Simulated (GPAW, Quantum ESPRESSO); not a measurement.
# Core-hole calculation of the Mn K edge in MnO2 (P-3m1), part 2 of 4

What does one-electron theory with a core hole give for the Mn K edge of MnO2 (P-3m1)?

Quantum ESPRESSO 7.5; X-ray absorption near-edge structure, plane-wave PAW LDA+U, one-electron final states by a Lanczos continued fraction.

So far. Step 2 (The field without a hole): The mesh shows a gap of 1.82 eV, so the hole is first treated in a charged cell, without the excited electron. Step 3 (Spectrum without a core hole, Mn atom 1): Main maxima below 30 eV (height): 16.6 eV (2.59), 19.5 eV (3.40) and 24.5 eV (1.64). A K edge sees empty p states. The first eV above the zero hold little dipole weight, as the lowest empty bands are of d character; the main edge, of 4p character, rises through 0.6 near 9 eV above the zero.

### Step 6. The atom with a core hole

Level of this step: all-electron atom with a core hole and its PAW potential, LDA, scalar-relativistic (Quantum ESPRESSO).

The frozen core must hold the hole, so the absorber gets a data set of its own.

Mn.lda-nx-kjpaw-1sch.ld1.in reads:

```
&input
   title='Mn', zed=25., rel=1, iswitch=3, dft='PZ',
   config='1s1 2s2 2p6 3s2 3p6 4s2 4p0 3d6'
/
&inputp
   file_pseudopw='Mn.lda-nx-kjpaw-1sch.UPF', author='',
   lpaw=.true.,
   pseudotype=3,
   lloc=-1,
   rcloc=2.1,
   which_augfun='PSQ',
   rmatch_augfun_nc=.true.,
   nlcc=.true.,
   new_core_ps=.true.,
   rcore=1.3,
   tm=.true.,
   zval=8,
   lgipaw_reconstruction=.true., use_paw_as_gipaw=.true.
/
6
4S  1  0  2.00  0.00  1.53  2.30  0.0
4S  1  0  0.00  4.00  1.53  2.30  0.0
4P  2  1  0.00  0.00  1.53  2.30  0.0
4P  2  1  0.00  4.00  1.53  2.30  0.0
3D  3  2  6.00  0.00  1.17  1.90  0.0
3D  3  2  0.00  0.30  1.17  1.90  0.0
```

Run with:

```bash
> ld1.x < Mn.lda-nx-kjpaw-1sch.ld1.in > Mn.lda-nx-kjpaw-1sch.ld1.out
```

The program printed:

```text
     [... banner and references ...]
PAW data will be used for GIPAW calculation
     --------------------------- All-electron run ----------------------------

     Mn
     scalar relativistic calculation

     atomic number is 25.00
     dft =PZ   lsd =0 sic =0 latt =0  beta=0.20 tr2=1.0E-14
     Exchange-correlation= PZ
                           (   1   1   0   0   0   0   0)
     mesh =1187 r(mesh) = 100.09544 a.u. xmin = -7.00 dx = 0.01250
     1 Ry =  13.60569312 eV, c = 137.03599908

     n l     nl                  e(Ry)          e(Ha)          e(eV)
     1 0     1S 1( 1.00)      -491.9401      -245.9700     -6693.1860
     2 0     2S 1( 2.00)       -58.5752       -29.2876      -796.9566
     2 1     2P 1( 6.00)       -51.1736       -25.5868      -696.2518
[...]
final scf error:  2.2E-15 reached in  31 iterations

     Etot =   -1831.160785 Ry,    -915.580393 Ha,  -24914.211706 eV

     Ekin =    1846.885668 Ry,     923.442834 Ha,   25128.159630 eV
     Encl =   -4490.233683 Ry,   -2245.116841 Ha,  -61092.741535 eV
     Eh   =     898.997886 Ry,     449.498943 Ha,   12231.489351 eV
     Exc  =     -86.810657 Ry,     -43.405328 Ha,   -1181.119153 eV

     normalization and overlap integrals

     s(1S/1S) =  1.000000  <r> =   0.0603  <r2> =    0.0049  r(max) =   0.0395
     s(1S/2S) = -0.003018
     s(1S/3S) = -0.001114
     s(1S/4S) = -0.000284
     s(2S/2S) =  1.000000  <r> =   0.2719  <r2> =    0.0873  r(max) =   0.2273
[...]
s(2P/2P) =  1.000000  <r> =   0.2367  <r2> =    0.0688  r(max) =   0.1815
     s(2P/3P) = -0.000522
     s(2P/4P) = -0.000090
     s(3S/3S) =  1.000000  <r> =   0.8243  <r2> =    0.7855  r(max) =   0.7090
[...]
Ekin =    1846.885668 Ry,     923.442834 Ha,   25128.159630 eV
     Encl =   -4490.233683 Ry,   -2245.116841 Ha,  -61092.741535 eV
     Eh   =     898.997886 Ry,     449.498943 Ha,   12231.489351 eV
     Exc  =     -86.810657 Ry,     -43.405328 Ha,   -1181.119153 eV

     normalization and overlap integrals

[...]
s(2S/4S) = -0.000162
     s(2P/2P) =  1.000000  <r> =   0.2367  <r2> =    0.0688  r(max) =   0.1815
     s(2P/3P) = -0.000522
     s(2P/4P) = -0.000090
     s(3S/3S) =  1.000000  <r> =   0.8243  <r2> =    0.7855  r(max) =   0.7090
     s(3S/4S) = -0.000093
     s(3P/3P) =  1.000000  <r> =   0.8606  <r2> =    0.8753  r(max) =   0.7179
     s(3P/4P) = -0.000054
     s(4S/4S) =  1.000000  <r> =   3.0101  <r2> =   10.5460  r(max) =   2.4440
     s(4P/4P) =  1.000000  <r> =   4.3110  <r2> =   22.2865  r(max) =   3.2990
     s(3D/3D) =  1.000000  <r> =   1.1306  <r2> =    1.7284  r(max) =   0.7002

     ------------------------ End of All-electron run ------------------------

     ---------------------- Testing the pseudopotential ----------------------

     Mn
     scalar relativistic calculation

     atomic number is 25.00   valence charge is  8.00
     dft = SLA  PZ   NOGX NOGC   lsd =0 sic =0 latt =0  beta=0.20 tr2=1.0E-14
     mesh =1187 r(mesh) = 100.09544 xmin = -7.00 dx = 0.01250

     n l     nl             e AE (Ry)        e PS (Ry)    De AE-PS (Ry)
[...]
2 1     4P   1( 0.00)       -0.10940       -0.10940       -0.00000
     3 2     3D   1( 6.00)       -0.59328       -0.59328        0.00000

     eps = 1.7E-16  iter =  6

     Etot =   -1831.160785 Ry,    -915.580393 Ha,  -24914.211706 eV
     Etotps =  -116.968587 Ry,     -58.484293 Ha,   -1591.438696 eV

     Ekin =      90.660758 Ry,      45.330379 Ha,    1233.502449 eV
     Encl =    -161.307548 Ry,     -80.653774 Ha,   -2194.700995 eV
     Ehrt =      40.488859 Ry,      20.244430 Ha,     550.878992 eV
     Ecxc =     -86.810656 Ry,     -43.405328 Ha,   -1181.119141 eV
     (Ecc =     -14.200267 Ry,      -7.100134 Ha,    -193.204475 eV)

     ---------------------- End of pseudopotential test ----------------------
```

The job ended after 0.79 s (1 MPI rank of Arm Neoverse V1, shared host; peak memory 0.13 GiB).

Removing the core electron and adding it to the valence shell costs the free atom 6545.9 eV.

### Step 7. Supercell with FCH, Mn atom 1

The holes are 5.4 Å apart. The excited electron is left out and a uniform background balances the charge.

scf.in reads:

```
&control
   calculation='scf', prefix='x', pseudo_dir='../pp', outdir='tmp', tprnfor=.true.
/
&system
   ibrav=0, nat=12, ntyp=3, nbnd=55
   ecutwfc=57, ecutrho=370
   occupations='smearing', smearing='gaussian', degauss=0.003
   tot_charge=1
   nspin=2
   starting_magnetization(1)=0.50
   starting_magnetization(2)=0.57
/
&electrons
   conv_thr=1.2e-07, electron_maxstep=120
   mixing_beta=0.3, mixing_mode='local-TF'
/
ATOMIC_SPECIES
Mn0 1.0 Mn.lda-nx-kjpaw-1sch.UPF
Mn 1.0 Mn.lda-nx-kjpaw.UPF
O 1.0 O.lda-n-kjpaw.UPF
CELL_PARAMETERS angstrom
  -1.42828909 -2.47386927 -4.60137406
  1.42828909 2.47386927 -4.60137406
  5.71315636 0.00000000 0.00000000
ATOMIC_POSITIONS crystal
Mn0  0.75000000 0.75000000 0.00000000
Mn   0.25000000 0.25000000 0.00000000
Mn   0.75000000 0.75000000 0.50000000
Mn   0.25000000 0.25000000 0.50000000
O    0.31352038 0.98018705 0.83333333
O    0.81352038 0.48018705 0.83333333
O    0.31352038 0.98018705 0.33333333
O    0.81352038 0.48018705 0.33333333
O    0.68647962 0.01981295 0.16666667
O    0.18647962 0.51981295 0.16666667
O    0.68647962 0.01981295 0.66666667
O    0.18647962 0.51981295 0.66666667
K_POINTS automatic
4 4 4 0 0 0
HUBBARD (ortho-atomic)
U Mn0-3d 4
U Mn-3d 4
```

Run with:

```bash
> OMP_NUM_THREADS=1 mpirun --oversubscribe --bind-to none -np 4 pw.x -nk 4 -in scf.in > scf.out
```

The program printed:

```text
     [... banner and references ...]
[banner, memory and clock lines left out]
using ibrav=0 with symmetry is DISCOURAGED, use correct ibrav instead

     G-vector sticks info

     bravais-lattice index     =            0
     lattice parameter (alat)  =      10.2347  a.u.
     unit-cell volume          =     877.7422 (a.u.)^3
     number of atoms/cell      =           12
     number of atomic types    =            3
     number of electrons       =        76.00
     number of Kohn-Sham states=           55
     kinetic-energy cutoff     =      57.0000  Ry
     charge density cutoff     =     370.0000  Ry
     scf convergence threshold =      1.2E-07
     mixing beta               =       0.3000
     number of iterations used =            8  local-TF  mixing
     Exchange-correlation= SLA  PZ   NOGX NOGC
                           (   1   1   0   0   0   0   0)
     Hubbard projectors: ortho-atomic
     Hubbard parameters of DFT+U (Dudarev formulation) in eV:
     U(Mn0-3d) =  4.0000
     U(Mn-3d) =  4.0000

     Internal variables: lda_plus_u =T, lda_plus_u_kind = 0

     Internal variables: orbital_resolved =F, hub_pot_fix =F, apply_U = F

     celldm(1)=  10.234691  celldm(2)=   0.000000  celldm(3)=   0.000000
     celldm(4)=   0.000000  celldm(5)=   0.000000  celldm(6)=   0.000000

     crystal axes: (cart. coord. in units of alat)
               a(1) = (  -0.263718  -0.456773  -0.849594 )
               a(2) = (   0.263718   0.456773  -0.849594 )
               a(3) = (   1.054873   0.000000   0.000000 )

     reciprocal axes: (cart. coord. in units 2 pi/alat)
[...]
-0.6807  -0.2050   0.1784   0.3069   0.5113   0.5596   0.5820   0.5944
     0.9215   1.0359   1.0373   1.6763   1.8438   2.1146   2.1239   2.4831
     2.5730   2.5926   2.8829   2.9698   3.1229   3.3353   3.7022   3.7887
     3.9050   4.1298   4.1359   4.4749   6.0501   6.0713   7.3285   7.5067
     7.5456   7.8013   8.0058   8.0240  12.5885  15.6912  16.4049

     [... bands of 47 further k-points ...]

     the Fermi energy is     5.0094 ev

!    total energy              =    -803.52495437 Ry
     total all-electron energy =     -9967.673204 Ry
     estimated scf accuracy    <       0.00000006 Ry
     smearing contrib. (-TS)   =      -0.00000000 Ry
     internal energy E=F+TS    =    -803.52495437 Ry

     The total energy is F=E-TS. E is the sum of the following terms:
     one-electron contribution =    -132.46625366 Ry
     hartree contribution      =     126.05741149 Ry
     xc contribution           =    -162.32497033 Ry
     ewald contribution        =    -283.24258154 Ry
     Hubbard energy            =       0.72842918 Ry
     one-center paw contrib.   =    -352.27698950 Ry

     total magnetization       =    12.00 Bohr mag/cell
     absolute magnetization    =    13.57 Bohr mag/cell

     convergence has been achieved in  53 iterations

     negative rho (up, down):  0.000E+00 3.806E-01

     Forces acting on atoms (cartesian axes, Ry/au):

     atom    1 type  1   force =     0.00000000   -0.00000000    0.00000000
     atom    2 type  2   force =    -0.00000000    0.00000000   -0.00000000
     atom    3 type  2   force =     0.00000000   -0.00000000    0.00000000
[...]
atom   11 type  3   force =     0.01542489   -0.00890557    0.00822207
     atom   12 type  3   force =    -0.00003708    0.00002141    0.01277411

     Total force =     0.052600     Total SCF correction =     0.000221

     XML data file, charge density, pseudopotentials, collected wavefunctions
```

It took 9.6 min on 4 MPI ranks; peak memory 0.35 GiB; 38 min of CPU time.

Energy with the hole: -135617.103 eV, cores included.

[end of part 2 of 4]

[Banner, clock and machine lines of the logs are left out without a mark of their own.]

[Logs are printed without paths, hosts, clocks, repeated set-up lines and the standing remarks that a program may print on its own settings, such as how far it seeks lower states.]

[Hosts, paths, dates, database ids (printed as entryN), source tags and the programs' standing remarks are cut or masked in the printed files.]

[Lists of maxima count a maximum above −3 eV only where it reaches 4 % of the highest in the window and stands out from its surroundings by 2 % of it (1.5 % where it reaches 55 %); shoulders and weaker maxima are passed over, and of the rest the first, up to two pre-edge ones and the few strongest are named.]
